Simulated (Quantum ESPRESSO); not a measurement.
# Grüneisen parameters and expansion of CaF2 (Fm-3m), part 2 of 8

Wanted: mode Grüneisen parameters of CaF2 and a free-energy fit over volumes.

Experimental results on record:
- heat capacity C_P per formula unit 68.7 J/mol/K near room temperature (given in “High-Throughput Prediction of Finite-Temperature Properties using the Quasi-Harmonic Approximation”, 2016, arXiv:1603.06924)

Quantum ESPRESSO 7.5; DFT LDA, scalar-relativistic, plane waves, GBRV ultrasoft pseudopotentials.

So far. Step 2 (Probe on a coarse mesh): The start is under -6.4 GPa at this level and looks like an insulator or semiconductor on this mesh.

## 3. Relaxation

The vibrations must be taken about the equilibrium of this functional, not about the starting cell, so the structure is relaxed.

relax.in

```
&control
   calculation = 'vc-relax'
   prefix = 'x'
   outdir = './tmp'
   pseudo_dir = './pseudo'
   tprnfor = .true.
   tstress = .true.
   forc_conv_thr = 2.0d-05
   etot_conv_thr = 1.0d-07
   nstep = 40
/
&system
   ibrav = 0
   nat = 3
   ntyp = 2
   ecutwfc = 45.0
   ecutrho = 270.0
   occupations = 'fixed'
   nbnd = 14
/
&electrons
   conv_thr = 1.0d-11
   mixing_beta = 0.7
   electron_maxstep = 100
/
&ions
/
&cell
   press_conv_thr = 0.1
/
ATOMIC_SPECIES
 Ca     40.0780  Ca.upf
 F      18.9984  F.upf
CELL_PARAMETERS angstrom
     0.000000000    2.731000000    2.731000000
     2.731000000    0.000000000    2.731000000
     2.731000000    2.731000000    0.000000000
ATOMIC_POSITIONS crystal
 Ca     0.000000000   0.000000000   0.000000000
 F      0.250000000   0.250000000   0.250000000
 F      0.750000000   0.750000000   0.750000000
K_POINTS automatic
 8 8 8 0 0 0
```

Command:

```sh
$ OMP_NUM_THREADS=1 mpirun -n 8 pw.x -nk 8 -in relax.in > relax.out
```

The program printed:

```text
[banner, memory and clock lines left out]
Program PWSCF v.7.5

     Message from routine setup:
     using ibrav=0 with symmetry is DISCOURAGED, use correct ibrav instead

     G-vector sticks info

     bravais-lattice index     =            0
     lattice parameter (alat)  =       7.2985  a.u.
     unit-cell volume          =     274.9107 (a.u.)^3
     number of atoms/cell      =            3
     number of atomic types    =            2
     number of electrons       =        24.00
     number of Kohn-Sham states=           14
     kinetic-energy cutoff     =      45.0000  Ry
     charge density cutoff     =     270.0000  Ry
     scf convergence threshold =      1.0E-11
     mixing beta               =       0.7000
     number of iterations used =            8  plain     mixing
     energy convergence thresh.=      1.0E-07
     force convergence thresh. =      2.0E-05
     press convergence thresh. =      1.0E-01
     Exchange-correlation=  SLA  PZ   NOGX NOGC
                           (   1   1   0   0   0   0   0)
     nstep                     =           40

     celldm(1)=   7.298533  celldm(2)=   0.000000  celldm(3)=   0.000000
     celldm(4)=   0.000000  celldm(5)=   0.000000  celldm(6)=   0.000000

     crystal axes: (cart. coord. in units of alat)
               a(1) = (   0.000000   0.707107   0.707107 )
               a(2) = (   0.707107   0.000000   0.707107 )
               a(3) = (   0.707107   0.707107   0.000000 )

     reciprocal axes: (cart. coord. in units 2 pi/alat)
               b(1) = ( -0.707107  0.707107  0.707107 )
               b(2) = (  0.707107 -0.707107  0.707107 )
               b(3) = (  0.707107  0.707107 -0.707107 )

     PseudoPot. # 1 for Ca read from file:
     ./pseudo/Ca.upf
     Pseudo is Ultrasoft + core correction, Zval = 10.0
     Using radial grid of  845 points,  6 beta functions with:
                l(1) =   0
                l(2) =   0
                l(3) =   1
                l(4) =   1
                l(5) =   2
                l(6) =   2
     Q(r) pseudized with  8 coefficients,  rinner =    1.500   1.500   1.500
                                                       1.500   1.500

     PseudoPot. # 2 for F  read from file:
     ./pseudo/F.upf
     Pseudo is Ultrasoft, Zval =  7.0
     Using radial grid of  799 points,  4 beta functions with:
                l(1) =   0
                l(2) =   0
                l(3) =   1
                l(4) =   1
     Q(r) pseudized with  8 coefficients,  rinner =    0.950   0.950   0.950

     atomic species   valence    mass     pseudopotential
     Ca               10.00    40.07800     Ca( 1.00)
     F                 7.00    18.99840     F ( 1.00)

     48 Sym. Ops., with inversion, found

   Cartesian axes

     site n.     atom                  positions (alat units)
         1        Ca     tau(   1) = (   0.0000000   0.0000000   0.0000000  )
         2        F      tau(   2) = (   0.3535534   0.3535534   0.3535534  )
         3        F      tau(   3) = (   1.0606602   1.0606602   1.0606602  )

     number of k points=    29
                       cart. coord. in units 2pi/alat
        k(    1) = (   0.0000000   0.0000000   0.0000000), wk =   0.0039062
        k(    2) = (   0.0883883   0.0883883  -0.0883883), wk =   0.0312500
        k(    3) = (   0.1767767   0.1767767  -0.1767767), wk =   0.0312500
        k(    4) = (   0.2651650   0.2651650  -0.2651650), wk =   0.0312500
        k(    5) = (  -0.3535534  -0.3535534   0.3535534), wk =   0.0156250
        k(    6) = (   0.1767767   0.0000000   0.0000000), wk =   0.0234375
        k(    7) = (   0.2651650   0.0883883  -0.0883883), wk =   0.0937500
        k(    8) = (   0.3535534   0.1767767  -0.1767767), wk =   0.0937500
        k(    9) = (  -0.2651650  -0.4419417   0.4419417), wk =   0.0937500
        k(   10) = (  -0.1767767  -0.3535534   0.3535534), wk =   0.0937500
        k(   11) = (  -0.0883883  -0.2651650   0.2651650), wk =   0.0937500
        k(   12) = (   0.0000000  -0.1767767   0.1767767), wk =   0.0468750
        k(   13) = (   0.3535534   0.0000000   0.0000000), wk =   0.0234375
        k(   14) = (   0.4419417   0.0883883  -0.0883883), wk =   0.0937500
        k(   15) = (  -0.1767767  -0.5303301   0.5303301), wk =   0.0937500
        k(   16) = (  -0.0883883  -0.4419417   0.4419417), wk =   0.0937500
[...]
Dense  grid:    20539 G-vectors     FFT dimensions: (  40,  40,  40)

     Smooth grid:    11191 G-vectors     FFT dimensions: (  32,  32,  32)

     Check: negative core charge=   -0.000002

     Initial potential from superposition of free atoms

     starting charge      23.9953, renormalised to      24.0000
     Starting wfcs are   18 randomized atomic wfcs

     per-process dynamical memory:    24.1 Mb

     Self-consistent Calculation

     iteration #  1     ecut=    45.00 Ry     beta= 0.70
     Davidson diagonalization with overlap
     ethr =  1.00E-02,  avg # of iterations =  2.0

     total energy              =    -172.45014173 Ry
     estimated scf accuracy    <       0.30782047 Ry

     iteration #  2     ecut=    45.00 Ry     beta= 0.70
     Davidson diagonalization with overlap
     ethr =  1.28E-03,  avg # of iterations =  3.0

     total energy              =    -172.51589051 Ry
     estimated scf accuracy    <       0.36631854 Ry

     iteration #  3     ecut=    45.00 Ry     beta= 0.70
     Davidson diagonalization with overlap
     ethr =  1.28E-03,  avg # of iterations =  2.0

     total energy              =    -172.58824951 Ry
     estimated scf accuracy    <       0.00154855 Ry

     iteration #  4     ecut=    45.00 Ry     beta= 0.70
     Davidson diagonalization with overlap
     ethr =  6.45E-06,  avg # of iterations =  5.7

     total energy              =    -172.58931974 Ry
     estimated scf accuracy    <       0.00223909 Ry

     iteration #  5     ecut=    45.00 Ry     beta= 0.70
     Davidson diagonalization with overlap
     ethr =  6.45E-06,  avg # of iterations =  2.0

     total energy              =    -172.58969270 Ry
     estimated scf accuracy    <       0.00002427 Ry

     iteration #  6     ecut=    45.00 Ry     beta= 0.70
     Davidson diagonalization with overlap
     ethr =  1.01E-07,  avg # of iterations =  4.5

     total energy              =    -172.58970838 Ry
     estimated scf accuracy    <       0.00000468 Ry

     iteration #  7     ecut=    45.00 Ry     beta= 0.70
     Davidson diagonalization with overlap
     ethr =  1.95E-08,  avg # of iterations =  2.0

     total energy              =    -172.58970926 Ry
     estimated scf accuracy    <       0.00000007 Ry

[...]
l(4) =   1
     Q(r) pseudized with  8 coefficients,  rinner =    0.950   0.950   0.950

     atomic species   valence    mass     pseudopotential
     Ca               10.00    40.07800     Ca( 1.00)
     F                 7.00    18.99840     F ( 1.00)

     48 Sym. Ops., with inversion, found

   Cartesian axes

     site n.     atom                  positions (alat units)
         1        Ca     tau(   1) = (  -0.0000000   0.0000000  -0.0000000  )
         2        F      tau(   2) = (   0.3447541   0.3447541   0.3447541  )
         3        F      tau(   3) = (   1.0342623   1.0342623   1.0342623  )

     number of k points=    29
                       cart. coord. in units 2pi/alat
[...]
k(   22) = (   0.3625773   0.1812886  -0.0000000), wk =   0.0937500
        k(   23) = (  -0.2719330  -0.4532216   0.6345102), wk =   0.1875000
        k(   24) = (  -0.1812886  -0.3625773   0.5438659), wk =   0.0937500
        k(   25) = (  -0.1812886  -0.5438659   0.7251546), wk =   0.0937500
        k(   26) = (  -0.0906443  -0.4532216   0.6345102), wk =   0.1875000
        k(   27) = (  -0.0000000  -0.3625773   0.5438659), wk =   0.0937500
        k(   28) = (  -0.7251546   0.1812886   0.0000000), wk =   0.0468750
        k(   29) = (  -0.7251546   0.3625773   0.0000000), wk =   0.0234375

     Dense  grid:    19195 G-vectors     FFT dimensions: (  40,  40,  40)

     Smooth grid:    10417 G-vectors     FFT dimensions: (  32,  32,  32)

     Check: negative core charge=   -0.000002

     Initial potential from superposition of free atoms

     starting charge      23.9953, renormalised to      24.0000
     Starting wfcs are   18 randomized atomic wfcs

     per-process dynamical memory:    33.0 Mb

     Self-consistent Calculation

[...]
c_bands:  1 eigenvalues not converged
[...]
total energy              =    -172.59437204 Ry
[...]
iteration #  8     ecut=    45.00 Ry     beta= 0.70
     Davidson diagonalization with overlap
     ethr =  7.83E-10,  avg # of iterations =  3.9

     total energy              =    -172.59437212 Ry
     estimated scf accuracy    <          6.4E-09 Ry

     iteration #  9     ecut=    45.00 Ry     beta= 0.70
     Davidson diagonalization with overlap
     ethr =  2.65E-11,  avg # of iterations =  3.1

     total energy              =    -172.59437212 Ry
     estimated scf accuracy    <          1.8E-09 Ry

     iteration # 10     ecut=    45.00 Ry     beta= 0.70
     Davidson diagonalization with overlap
     ethr =  7.42E-12,  avg # of iterations =  1.8

     total energy              =    -172.59437212 Ry
     estimated scf accuracy    <          4.7E-10 Ry

     iteration # 11     ecut=    45.00 Ry     beta= 0.70
     Davidson diagonalization with overlap
     ethr =  1.95E-12,  avg # of iterations =  2.6

     total energy              =    -172.59437212 Ry
     estimated scf accuracy    <          1.4E-11 Ry

     iteration # 12     ecut=    45.00 Ry     beta= 0.70
     Davidson diagonalization with overlap
     ethr =  1.00E-13,  avg # of iterations =  1.8

     total energy              =    -172.59437212 Ry
     estimated scf accuracy    <          8.4E-12 Ry

     iteration # 13     ecut=    45.00 Ry     beta= 0.70
     Davidson diagonalization with overlap
     ethr =  1.00E-13,  avg # of iterations =  2.0

     total energy              =    -172.59437212 Ry
     estimated scf accuracy    <          4.8E-13 Ry

     iteration # 14     ecut=    45.00 Ry     beta= 0.70
     Davidson diagonalization with overlap
     ethr =  1.00E-13,  avg # of iterations =  1.0

     total energy              =    -172.59437212 Ry
     estimated scf accuracy    <          3.3E-13 Ry

     iteration # 15     ecut=    45.00 Ry     beta= 0.70
     Davidson diagonalization with overlap
     ethr =  1.00E-13,  avg # of iterations =  1.0

     End of self-consistent calculation

          k = 0.0000 0.0000 0.0000 (  1291 PWs)   bands (ev):

[...]
k = 0.0906 0.0906-0.0906 (  1303 PWs)   bands (ev):

[...]
k = 0.1813 0.1813-0.1813 (  1314 PWs)   bands (ev):

[...]
k = 0.2719 0.2719-0.2719 (  1299 PWs)   bands (ev):

[...]
k = 0.1813-0.0000-0.0000 (  1307 PWs)   bands (ev):

[...]
k = 0.2719 0.0906-0.0906 (  1315 PWs)   bands (ev):

[...]
k = 0.3626 0.1813-0.1813 (  1306 PWs)   bands (ev):

[...]
k = 0.3626-0.0000-0.0000 (  1299 PWs)   bands (ev):

[...]
k = 0.4532 0.0906-0.0906 (  1299 PWs)   bands (ev):

[...]
k =-0.0906-0.4532 0.4532 (  1291 PWs)   bands (ev):

[...]
k =-0.0000-0.3626 0.3626 (  1304 PWs)   bands (ev):

[...]
k = 0.5439-0.0000 0.0000 (  1298 PWs)   bands (ev):

[...]
k =-0.0906-0.6345 0.6345 (  1299 PWs)   bands (ev):

[...]
k = 0.0000-0.5439 0.5439 (  1296 PWs)   bands (ev):

[...]
k =-0.7252 0.0000 0.0000 (  1298 PWs)   bands (ev):

[...]
k = 0.3626 0.1813-0.0000 (  1307 PWs)   bands (ev):

   -31.4215 -16.2519 -15.4323 -12.7107 -12.6268 -12.2320   1.4805   1.7600
[...]
k =-0.2719-0.4532 0.6345 (  1299 PWs)   bands (ev):

   -31.4056 -16.2234 -15.6890 -12.7357 -12.5091 -12.1527   1.4977   1.6727
[...]
k =-0.1813-0.3626 0.5439 (  1286 PWs)   bands (ev):

   -31.3990 -16.1498 -15.8595 -12.7468 -12.4495 -12.1257   1.5033   1.5800
[...]
k =-0.1813-0.5439 0.7252 (  1289 PWs)   bands (ev):

   -31.3991 -16.3360 -15.6088 -12.7768 -12.6111 -11.9999   1.1271   1.6485
     1.9829   3.0874   3.2668   3.3884  12.1210  13.7803

          k =-0.0906-0.4532 0.6345 (  1294 PWs)   bands (ev):

   -31.3925 -16.2102 -15.8606 -12.7867 -12.4225 -12.0726   1.1095   1.5559
     2.2513   2.8156   3.3341   3.4963  12.1447  13.7233

          k =-0.0000-0.3626 0.5439 (  1296 PWs)   bands (ev):

   -31.3952 -16.0951 -15.9639 -12.7677 -12.2747 -12.2424   1.3072   1.4906
     2.4754   2.5079   3.2225   3.4805  12.2513  13.5830

          k =-0.7252 0.1813 0.0000 (  1298 PWs)   bands (ev):

   -31.3899 -16.3681 -15.6783 -12.8055 -12.6072 -11.9027   0.8109   1.7252
     2.1002   3.0618   3.3248   3.6604  11.9382  13.6821

          k =-0.7252 0.3626 0.0000 (  1316 PWs)   bands (ev):

   -31.3898 -16.0578 -16.0578 -12.8078 -12.2188 -12.2188   1.1793   1.3365
     2.5594   2.5594   3.3800   3.6010  12.1394  13.7245

     highest occupied, lowest unoccupied level (ev):     3.7048   11.0605

!    total energy              =    -172.59437212 Ry
     estimated scf accuracy    <          1.2E-15 Ry

     The total energy is the sum of the following terms:
     one-electron contribution =     -63.58616228 Ry
     hartree contribution      =      44.42204733 Ry
     xc contribution           =     -30.31414241 Ry
     ewald contribution        =    -123.11611476 Ry

     convergence has been achieved in  15 iterations

     Forces acting on atoms (cartesian axes, Ry/au):

     atom    1 type  1   force =    -0.00000000    0.00000000    0.00000000
     atom    2 type  2   force =    -0.00000000    0.00000000   -0.00000000
     atom    3 type  2   force =     0.00000000    0.00000000    0.00000000

     Total force =     0.000000     Total SCF correction =     0.000000

     Computing stress (Cartesian axis) and pressure

          total   stress  (Ry/bohr**3)                   (kbar)     P=       -0.09
  -0.00000061  -0.00000000  -0.00000000           -0.09       -0.00       -0.00
  -0.00000000  -0.00000061  -0.00000000           -0.00       -0.09       -0.00
  -0.00000000  -0.00000000  -0.00000061           -0.00       -0.00       -0.09

     XML data file, charge density, pseudopotentials, collected wavefunctions
```

It took 16 s on 8 MPI ranks of Intel Xeon at 2.70GHz, shared host.

Relaxation path:

```csv
step,energy less that of the first step (eV),largest force (eV/Å),volume (Å³)
1,0.0000,0.0000,40.74
2,-0.0433,0.0000,39.41
3,-0.0634,0.0000,37.54
4,-0.0639,0.0000,37.79
5,-0.0639,0.0000,37.77
6,-0.0639,0.0000,37.77
7,-0.0634,0.0000,37.77
```

```csv
"conventional cell, symmetrised",before,after,change
a (Å),5.462,5.326,-2.5 %
b (Å),5.462,5.326,-2.5 %
c (Å),5.462,5.326,-2.5 %
volume (Å³/atom),13.58,12.59,-7.3 %
```

The relaxed structure:

```
Ca F
1.0
     0.00000    2.66303    2.66303
     2.66303    0.00000    2.66303
     2.66303    2.66303    0.00000
Ca F
1 2
Direct
  0.00000 0.00000 0.00000
  0.25000 0.25000 0.25000
  0.75000 0.75000 0.75000
```

This step gave:

* volume per atom: 12.59 Å³
* pressure: -0.009 GPa
* gap on the k-mesh: 7.356 eV

After the last step pw.x solved the final cell once more on a basis chosen for it, which moves the energy without moving the atoms.

(Part 2 of 8 ends here.)

[Logs are printed without paths, hosts, clocks, repeated set-up lines and the standing remarks that a program may print on its own settings, such as how far it seeks lower states.]

[Hosts, paths, dates, database ids (printed as entryN), source tags and the programs' standing remarks are cut or masked in the printed files.]

[A step with changed settings may run another functional than the one named; its input shows which.]

[Of the runs on displaced cells, only some may be shown.]
